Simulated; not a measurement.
# In_Al in AlN (F-43m), charge −1, part 2 of 2

How does the lattice of AlN (F-43m) respond to In_Al at charge −1, and which states lie at the filling edge? The model is a cell of 54 host atoms with 1 Al taken out and 1 In put in.

Plane-wave PAW DFT, r2SCAN; relaxation and single points of a defect supercell at fixed charge in a uniform background.

So far: The starting structure; Relaxing the atoms, r2SCAN.

**3. Single point**

Level of this step: plane-wave PAW DFT, r2SCAN; single point of a charged defect supercell on the structure relaxed with r2SCAN; PAW set soft_1.

Defect states can disperse in a cell of this size, so the energy is taken again at a 2×2×2 shifted mesh, on the relaxed structure. This run also reports how far each state near the gap is spread, and the spin density at the nuclei.

The sampling is now a 2×2×2 shifted mesh.

qm1_M1.point/input.yaml reads:

```yaml
crystal:
  checkpoint: "../qm1_M1.relax.run"
  host: checkpoint
total_charge: -1
basis:
  ecutwfc: 500
  xc_grid: 2
hamiltonian:
  xc: r2scan
  pseudopotentials: { kind: paw, paw: { folder: soft_1 } }
kpoints:
  mp_grid: { grid: [2, 2, 2], shift: [0.5, 0.5, 0.5] }
magnetization:
  spin_polarized: true
  initial_magnetization: 1
  spin_locking: { lock_magnetization: hard }
scf:
  occupations: { method: fermi_dirac, width: 0.01 }
  max_iter: 60
output:
  forces: true
  eigenvalues: true
  charged_corrections:
    epsilon: 4.64
    static_epsilon: 8.51
    defect_position: [0.333333, 0.666667, 0.666667]
  eigenstates: { localisation: true }
  populations: true
  efg: {}
  band_densities: [{ bands: [v1, v1] }, { bands: [c1, c1] }]
  write_density: true
  write_potential: true
  volumetric_format: npy
  elf: true
checkpoint:
  read: "../qm1_M1.relax.run"
  write: "../qm1_M1.point.run"
  compress: false
  write_wavefunctions: false
  write_every: 100000
```

On the command line:

```sh
$ dft run input.yaml --threads 4 --pin off --max-ram 7536MiB --backend cpu --events-out ev --progress --plain --runs-dir out
```

Numbers of over 12 decimals in the logs are rounded to 6 here.

The program printed:

```text
[...]
crystal.checkpoint: the structure is that of <dir>, a `relax` run, at its step 6: its result, under r2scan at a charge of -1 e; 54 atoms read, 0 with a starting moment; crystal.structure_sha256 for this input is
In: output.efg is read without spin–orbit coupling, which moves field gradients at and beside such atoms by some per cent and up to a factor of two; PAW files take it under magnetization.noncollinear and magnetization.spin_orbit
[...]
Crystal: 54 atoms, lattice volume = 563.102 Å³
Basis set: ecut = 500 eV, 14331 PW (Γ), exchange–correlation on 144×144×144 points (8 copies of the dense FFT grid, shifted against one another)
Bands: 168, of which v1, the nominal top of the filled ones, is band 114 counted from 1 (113 counted from 0)
Symmetry: 1 space group operations
[...]
k-points: 4 of 8 (time reversal used)
[...]
Stability of the state it starts from, as read at its close in the collinear treatment: not read, because the mixer in use, unlike msr1, does not test its closes by its own steps (another_mixer); its run was given moments
Starting moments: Σ|m| = 1 μB on 54 of 54 sites; this step starts from the density that it was given
[...]
SCF iter  11: F=-30123.842121 eV  HF=-30123.842121 eV  |F-HF|=1.61e-9  |Δ(HF+E_count)|=   6.04e-9  Δρ=1.20e-6 (↑1.20e-6 ↓1.16e-6)  dr2=2.11e-8  dr2_τ=2.23e-10  dr2_m=2.15e-10  M=1.000 μB ∫|m|=1.076 μB  ethr=2.79e-11  ⟨swp⟩=6.0  Hψ=5660  notcnv=0
SCF 1 converged in 11 iterations: F = -30123.842121 eV  dr2 = 2.11e-8
[...]
this state was not tested for a lower state beside it, because the mixer in use, unlike msr1, does not test its closes by its own steps (another_mixer; see scf.mixing.algorithm and scf.lower_state_search)
SCF converged after 11 iterations
Magnetization: 1.0000 μB (114.0000 up, 113.0000 down)
Absolute magnetization: 1.0768 μB (∫|ρ↑−ρ↓|, with the PAW one-centre terms)
[...]
Per-site moments (μB) at R_I (Å): [(0.00222856, 0.768506), (0.000730456, 0.778279), (0.00130605, 0.780692), [... 51 left out ...]
Free energy (F): -30123.842121 eV
[...]
Internal energy: -30123.842121 eV  (E = F + TS)
E sigma→0 (E₀):  -30123.842121 eV
Fermi energy:    11.173614 (↑ 11.350642, ↓ 9.311461) eV
[...]
--- Forces (eV/Å), atoms counted from 1 ---
  atom   1  Al     0.10502868    -0.04970443     0.06919353
  atom   2  N     -0.04537315    -0.03339151    -0.03042718
  [... 2 atoms left out ...]
  atom   5  Al     0.06473820     0.02822995     0.05794897
  [... 12 atoms left out ...]
  atom  18  N      0.06402172     0.02714643    -0.04661389
  [... 2 atoms left out ...]
  atom  21  Al     0.06148807     0.03299341     0.06559820
  [... 1 atom left out ...]
  atom  23  Al     0.06111737     0.03322430     0.06321055
  [... 6 atoms left out ...]
  atom  30  N      0.03208292     0.06075494     0.02790191
  [... 2 atoms left out ...]
  atom  33  Al     0.05830678     0.03216548     0.00468796
  atom  34  N     -0.04473006     0.02751841     0.06091923
  atom  35  In    -0.02132863     0.01330808    -0.01373514
  atom  36  N     -0.12528331    -0.11113336    -0.11980362
  [... 16 atoms left out ...]
  atom  53  Al     0.05314109     0.10943206    -0.05016027
  [... 1 atom left out ...]
  max |Σ_I F_I| component: 1.97e-2 eV/Å
--- PAW observables at the nuclei: V_zz in 10²¹ V/m², potentials from the cell's mean, atoms counted from 1 ---
  [... 8 lines on atoms farther from the defect left out ...]
  atom   5  Al V_zz =    -0.675994   η = 0.8206   by run symmetry: allowed
            electrostatic potential = -1231.416807 V   contact ρ = 10108.338151 e/Å³   contact ρ_s (e/Å³): all electrons +0.011225, valence +0.010610
  [... 24 lines on atoms farther from the defect left out ...]
  atom  18  N  V_zz =    +1.881441   η = 0.2011   by run symmetry: allowed
[...]
atom  21  Al V_zz =    -0.676485   η = 0.8333   by run symmetry: allowed
[...]
atom  23  Al V_zz =    -0.591314   η = 0.3521   by run symmetry: allowed
[...]
atom  30  N  V_zz =    +1.840531   η = 0.2237   by run symmetry: allowed
[...]
atom  33  Al V_zz =    -0.621281   η = 0.6111   by run symmetry: allowed
[...]
atom  34  N  V_zz =    +1.881342   η = 0.2013   by run symmetry: allowed
[...]
atom  35  In V_zz =    -1.779867   η = 0.4843   by run symmetry: allowed
[...]
atom  36  N  V_zz =    +1.937213   η = 0.2056   by run symmetry: allowed
[...]
atom  53  Al V_zz =    -0.488850   η = 0.4680   by run symmetry: allowed
[...]
--- Charged-cell corrections in eV (Makov–Payne, q = -1.000 e, ε = 4.640 of the electrons, 8.510 with the ions) ---
[...]
E_corr1          = +0.542727  (monopole, q²α_M/2εL)
  F Makov-Payne    = n/a  (the rows are of the electrons' constant alone; dft place-levels tells what screens the charge)
[...]
--- Band table (eV; the first three rows and the last of 8) ---
[...]
[... further k-points left out ...]
--- Löwdin populations: 54 sites ---
  site symbol       q [e]    m [muB]
     0     Al      1.9028     0.0189
     1      N      6.0552     0.0020
  [... 2 atoms left out ...]
     4     Al      1.9072     0.0093
  [... 12 atoms left out ...]
    17      N      6.0177     0.0057
  [... 2 atoms left out ...]
    20     Al      1.9072     0.0093
  [... 1 atom left out ...]
    22     Al      1.8989     0.0107
  [... 6 atoms left out ...]
    29      N      6.0335     0.0028
  [... 2 atoms left out ...]
    32     Al      1.9065     0.0092
    33      N      6.0177     0.0057
    34     In     12.0600     0.0082
    35      N      6.0323     0.0026
  [... 16 atoms left out ...]
    52     Al      1.8989     0.0173
  [... 1 atom left out ...]
  spilling = 0.008176 (of n_electrons = 227.000000)
--- Band densities, each state counted as filled ---
  window                                       electrons  max residual (eV)  cut levels
  bands: [v1, v1]                    1.000000 + 1.000000             1.6e-4           0
  bands: [c1, c1]                    1.000000 + 1.000000             1.5e-4           0
```

Elapsed: 2.1 min, on 4 threads of Arm Neoverse V1, shared host; peak memory 3 GiB; 8.1 min of CPU time.

In the SCF lines HF is the Harris–Foulkes energy and dr2 the Hartree energy of the density residual, in eV; the loop may stop once dr2 is under the threshold and the program's other checks hold. Hψ counts applications of the Hamiltonian.

Under r2SCAN at a 2×2×2 shifted mesh the largest force component on this structure is 0.36 eV/Å, so it isn't at rest in these settings.

From eigenstates.tsv, first k-point; energies on the run's zero. The participation number counts the atoms that a state is spread over, of 54; bands count from 0.

```
spin  band  energy (eV)  occupation  participation  largest share on  share
down   107        6.686        1.00           23.4                N4   0.12
down   108        6.751        1.00            9.8               N36   0.26
down   109        6.785        1.00           27.2                N2   0.06
down   110        6.797        1.00           24.3               N16   0.11
down   111        7.154        1.00           10.8               N30   0.20
down   112        7.247        1.00            7.8               N34   0.21
down   113       11.910        0.00           38.6              In35   0.08
down   114       12.084        0.00           42.8              Al15   0.05
down   115       12.208        0.00           49.8              Al11   0.03
down   116       12.228        0.00           49.9              Al43   0.03
down   117       12.789        0.00           43.1              In35   0.06
  up   108        6.745        1.00            9.8               N36   0.26
  up   109        6.778        1.00           26.8                N2   0.06
  up   110        6.789        1.00           23.9               N16   0.11
  up   111        7.148        1.00           10.6               N30   0.21
  up   112        7.239        1.00            7.9               N34   0.22
  up   113       10.972        1.00           16.5              Al13   0.11
  up   114       11.895        0.00           35.9              In35   0.09
  up   115       12.145        0.00           49.5              Al11   0.03
  up   116       12.171        0.00           50.0              Al43   0.03
  up   117       12.519        0.00           45.6              In35   0.05
  up   118       12.857        0.00           46.9              In35   0.04
```

Under r2SCAN at the first k-point of a 2×2×2 shifted mesh, the highest filled state is spin up, spread over 17 of 54 atoms, and the lowest empty one, 0.92 eV above it, is spin up, spread over 36 of 54 atoms.

Löwdin populations of the atoms near the centre, and their excess over far atoms of the same element, which can also hold differences between inequivalent host sites (the log counts sites from 0):

```
atom  distance from the centre (Å)  electrons  excess
In35                          0.01     12.060       -
 N30                          2.08      6.034  -0.025
 N34                          2.09      6.018  -0.041
 N18                          2.09      6.018  -0.041
 N36                          2.09      6.032  -0.027
Al21                          3.11      1.907  -0.001
 Al5                          3.11      1.907  -0.002
Al23                          3.12      1.899  -0.010
```

The atoms' spheres hold 0.18 of the 1 μB, none over 0.02 μB.

Contact couplings A = (2/3) μ0 ge μB gN μN ρs / (2S h), for each element's most abundant magnetic isotope:

```
atom  isotope  distance from the centre (Å)  contact spin density (e/Å³)  A (MHz)
 N50      14N                          4.77                        0.349     16.7
  N8      14N                          3.61                        0.339     16.2
 N46      14N                          3.60                        0.339     16.2
 N14      14N                          3.60                        0.338     16.2
 N52      14N                          3.60                        0.338     16.2
 N10      14N                          5.64                        0.332     15.9
Al15     27Al                          5.30                       0.0625     10.8
Al13     27Al                          3.20                       0.0617     10.7
Al51     27Al                          3.20                       0.0615     10.6
Al37     27Al                          5.35                       0.0439      7.6
```

Spin density in the ac plane at fractional y = 0.667, through the centre, with atoms of Al and In within 0.45 Å of it.

Ten even steps from '_' (-0.002 e/Å³) to '@' (0.078 e/Å³), each cell a mean:
```
____________________________________________________
____________________________________________________
____________________________________________________
____________________________________________________
____________________________________________________
____________________________________________________
____________________________________________________
____________________________________________________
____________________________________________________
____________________________________________________
____________________________________________________
____________________________________________________
________________________________________..__________
____________________________________________________
____________________________________________________
________________________________________........____
______________________________________..--++++++--..
______________________________________..==##%%%%##--
..______________________________________::++@@@@%%++
..________________________________________::++%%%%++
..__________________________________________..++**==
..____..________________________________..____..::::
____________________________________________________
____________________________________________________
```
Columns run along a (9.3 Å), rows up along c (9.3 Å). Atoms in or near the plane, at fractional coordinates: Al at (0.99, 0.02), Al at (0.00, 0.33), Al at (0.00, 0.67), Al at (0.33, 0.00), Al at (0.33, 0.33), In at (0.33, 0.67), Al at (0.67, 0.00), Al at (0.68, 0.33), Al at (0.67, 0.67).

ELF in the ac plane at fractional y = 0.667, through the centre, with atoms of Al and In within 0.45 Å of it. It is the smooth field of the valence electrons, not physical close to the nuclei.

Ten even steps from '0' (0.01) to '9' (0.83), each cell a mean:
```
00135531000134420000244310
55321111234321111233211113
99852001489963113799741026
99985211479997313799984126
99997222258999722799998425
89997222225899951499999712
27997210012479950059999820
12575220001246740114888720
00133222000223320000245410
33321112211221112333211112
89863111222221013789741014
89997311355553114799985115
89999732478987513799998414
79999961379999841599999722
38999971038999960158999710
03788860003899960013677610
00145530000356640000255410
12221111222222211221245432
68863102689852003687655554
79997312699986213799965555
78999732699999623799987434
59999951389999931599999611
16999970038999940159999710
11688861002788840104888610
```
Columns run along a (9.3 Å), rows up along c (9.3 Å). Atoms in or near the plane, at fractional coordinates: Al at (0.99, 0.02), Al at (0.00, 0.33), Al at (0.00, 0.67), Al at (0.33, 0.00), Al at (0.33, 0.33), In at (0.33, 0.67), Al at (0.67, 0.00), Al at (0.68, 0.33), Al at (0.67, 0.67).

Electrostatic potential energy in the ac plane at fractional y = 0.667, through the centre, with atoms of Al and In within 0.45 Å of it. With pseudopotentials it is smooth inside the atoms' cores, unlike the true potential.

Values in eV, 13 rows by 16 columns, each cell a mean:
```
  1  -5   7   9   0   3  -2   1   9   2   1   3  -3   9   7  -1
  5   5   9   9   8   5   2   6  10   9   6   2   4   9  10   9
  5   0   7   4  -3   2   5   1   7   3   3   5  -3   6   5   3
  0   2   7  -3 -15 -15  -7   5   6  -4   4  -1   1   5  -3   2
 11  -4   7   4 -12 -15 -15  -2   8   0   6   7  -3   8   2   2
 -1  -2   7   9   4  -6 -10   0   8   9   3  -2   0   8   9   4
  8   1   7   8   7   8   6   7   9   8   8   6   2   8   8   8
  0   0   0   2  -4  -2   2   0   6  -2  -3   0   1   5  -2  -3
  9  -1   9   5   0  14   0   5   8  -1   8   8  -1   8  -1   8
  0  -5   7   9   2  -1  -4   2  10   7  -1   1  -4   7   8  -1
  6   4   8   9   8   8   3   6  10   9   9   5   4   8   8   8
  2   0   1   4  -3   0   1  -3   5  -1  -1   3  -1   5  -2  -3
  7   0   7   3   0  11  -1   5   6  -3  10   1   3   7  -2  10
```
Columns run along a (9.3 Å; values clipped at the 3rd and 97th percentile), rows up along c (9.3 Å). Atoms in or near the plane, at fractional coordinates: Al at (0.99, 0.02), Al at (0.00, 0.33), Al at (0.00, 0.67), Al at (0.33, 0.00), Al at (0.33, 0.33), In at (0.33, 0.67), Al at (0.67, 0.00), Al at (0.68, 0.33), Al at (0.67, 0.67).

From the caveats of place-levels on the r2SCAN run of this state at a 2×2×2 shifted mesh, each cut to its opening words:

- charge −1 (1 μB): it parts from the run at its places by a charge that spreads by about 1.5 Å along one vector (1.3 Å or more is wide), by its potential at epsilon 4.64, taken [...]
- charge −1 (1 μB): a band-filling correction moves a carrier to the host's band edge, which changes its energy by -0.194 eV
- charge −1 (1 μB): its alignment with the host at atomic sites is doubtful: the mean over the far sites moves by +0.1224 eV from their farther parts to their nearer, more than [...]
- charge −1 (1 μB): the host's ions (past the first shell or, of a walk that freed a part, those that it held) aren't shown at rest: they stand up to 0.126 Å off their sites, 1.67 [...]
- charge −1 (1 μB): its displacements don't fall off away from the defect: farther atoms stand 0.017 Å off the host's places
- charge −1 (1 μB): flagged: stability check not made

**4. What came out**

| Property | Result |
| --- | --- |
| charge | −1 |
| total moment | 1.00 μB, locked in the input |
| energy gained in the first finished relaxation of this state as set up | 3.89 eV, from the randomly displaced start |
| largest displacement from the ideal sites | 0.20 Å |
| neighbours of In35 | N 2.08, N 2.09, N 2.09, N 2.09, Al 3.11, Al 3.11, Al 3.11, Al 3.12, Al 3.12, Al 3.12, Al 3.12, Al 3.13, Al 3.13, Al 3.13 Å |
| move of In35 off its site | 0.01 Å |
| highest filled state at the first k-point | spin up, spread over 17 of 54 atoms |
| lowest empty state at the first k-point | 0.92 eV above it, spin up, spread over 36 of 54 atoms |

**Reading.** At charge −1 the cell relaxes by 3.89 eV from its start (a figure that depends in part on that start) in its first finished relaxation; after the last one (r2SCAN) atoms stand up to 0.20 Å from the ideal sites; at the first k-point the highest filled state is spread over 17 of 54 atoms and the lowest empty one lies 0.92 eV above it. place-levels (r2SCAN) holds charge −1 at 1 μB, and puts (0/−1) at 4.67 eV (with band filling) above the valence top, with a gap of 3.92 eV. The energy fell by 3.893 eV from the randomly displaced start; against the sites as typed, N36 ends farthest off, by 0.20 Å, once the mean shift is taken out. Against a neutral run at the same places, place-levels reads the difference in charge as wide (1.50 Å where it is widest against the cell, wide from 1.31 Å); the carrier so read can be that of either run. Under r2SCAN at a 2×2×2 shifted mesh, the place-levels run that reads this state adds a band-filling term of -0.19 eV, which it does where it finds carriers beyond a band edge of the host. Under r2SCAN the spin or a carrier reads as spread out; as far as it is, those hyperfine couplings shrink as the cell grows and aren't those of a centre alone. Limits: r2SCAN makes the gap too small and tends to spread out bound carriers; spin–orbit coupling, which can matter with heavy atoms, is left out; force components of up to 0.36 eV/Å remain in a run at the final settings.

[Logs are printed without paths, hosts, clocks, repeated set-up lines and the standing remarks that a program may print on its own settings, such as how far it seeks lower states.]

[Hosts, paths, dates, database ids (printed as entryN), source tags and the programs' standing remarks are cut or masked in the printed files.]

[A defect's name tells the site on which it was built; relaxed atoms can leave that site.]

[For some hosts the program warned that the k-mesh of the response run may be too coarse for force constants and the static dielectric constant; such warnings are not shown here.]
